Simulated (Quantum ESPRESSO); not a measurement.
Entries from a set of simulations; values are calculated unless marked as measured. Some values are withheld and marked by numbers in brackets.

### MgS (Fm-3m): cell and dielectric tensors by ph.x

Symmetry: Fm-3m, No. 225, cubic system. Conventional cell: a = 5.181 Å, b = 5.181 Å, c = 5.181 Å, α = 90.00°, β = 90.00°, γ = 90.00°. Nearest to Mg lie 6 S at 2.59 Å. S has 6 Mg at 2.59 Å nearest. Farther neighbours and most contacts between anions are not listed.

```
CELL_PARAMETERS angstrom
0.00000 2.59033 2.59033
2.59033 0.00000 2.59033
2.59033 2.59033 0.00000
ATOMIC_POSITIONS crystal
Mg 0.00000 0.00000 0.00000
S 0.50000 0.50000 0.50000
```

```
method                                            : Quantum ESPRESSO plane-wave DFT, PBEsol, GBRV 1.5 PBEsol potentials; DFPT dielectric tensors, Born charges and zone-centre modes of the host (and 1 further level or step)
program                                           : Quantum ESPRESSO 7.5
settings of one run                               : pp set GBRV 1.5 PBEsol, k points 8x8x8 Gamma-centred, cutoff 544.228 eV, 12 bands, potential files S: s_pbesol_v1.4.uspp.F.UPF, Mg: mg_pbesol_v1.4.uspp.F.UPF, valence S: 6.0, Mg: 10.0 e, potential kinds S: us, Mg: us, cell from relaxed with Quantum ESPRESSO at this level in an earlier run
cost                                              : 2 runs, 1.9 min in all on 4 MPI ranks of Arm Neoverse N1, shared host (the runs of this entry)
electronic dielectric constant, mean              : [1]
static dielectric constant, mean                  : 14.97
lowest optical mode                               : 242 cm⁻¹
highest optical mode without the long-range field : 242 cm⁻¹
```

Fill in the bracketed values.

[1] electronic dielectric constant, mean (MgS (Fm-3m)): 5.58. The electrons alone screen by 5.58 on average and the ions raise this to 14.97, so the ions give 63 % of the static constant.

[Logs are printed without paths, hosts, clocks, repeated set-up lines and the standing remarks that a program may print on its own settings, such as how far it seeks lower states.]

[Hosts, paths, dates, database ids (printed as entryN), source tags and the programs' standing remarks are cut or masked in the printed files.]
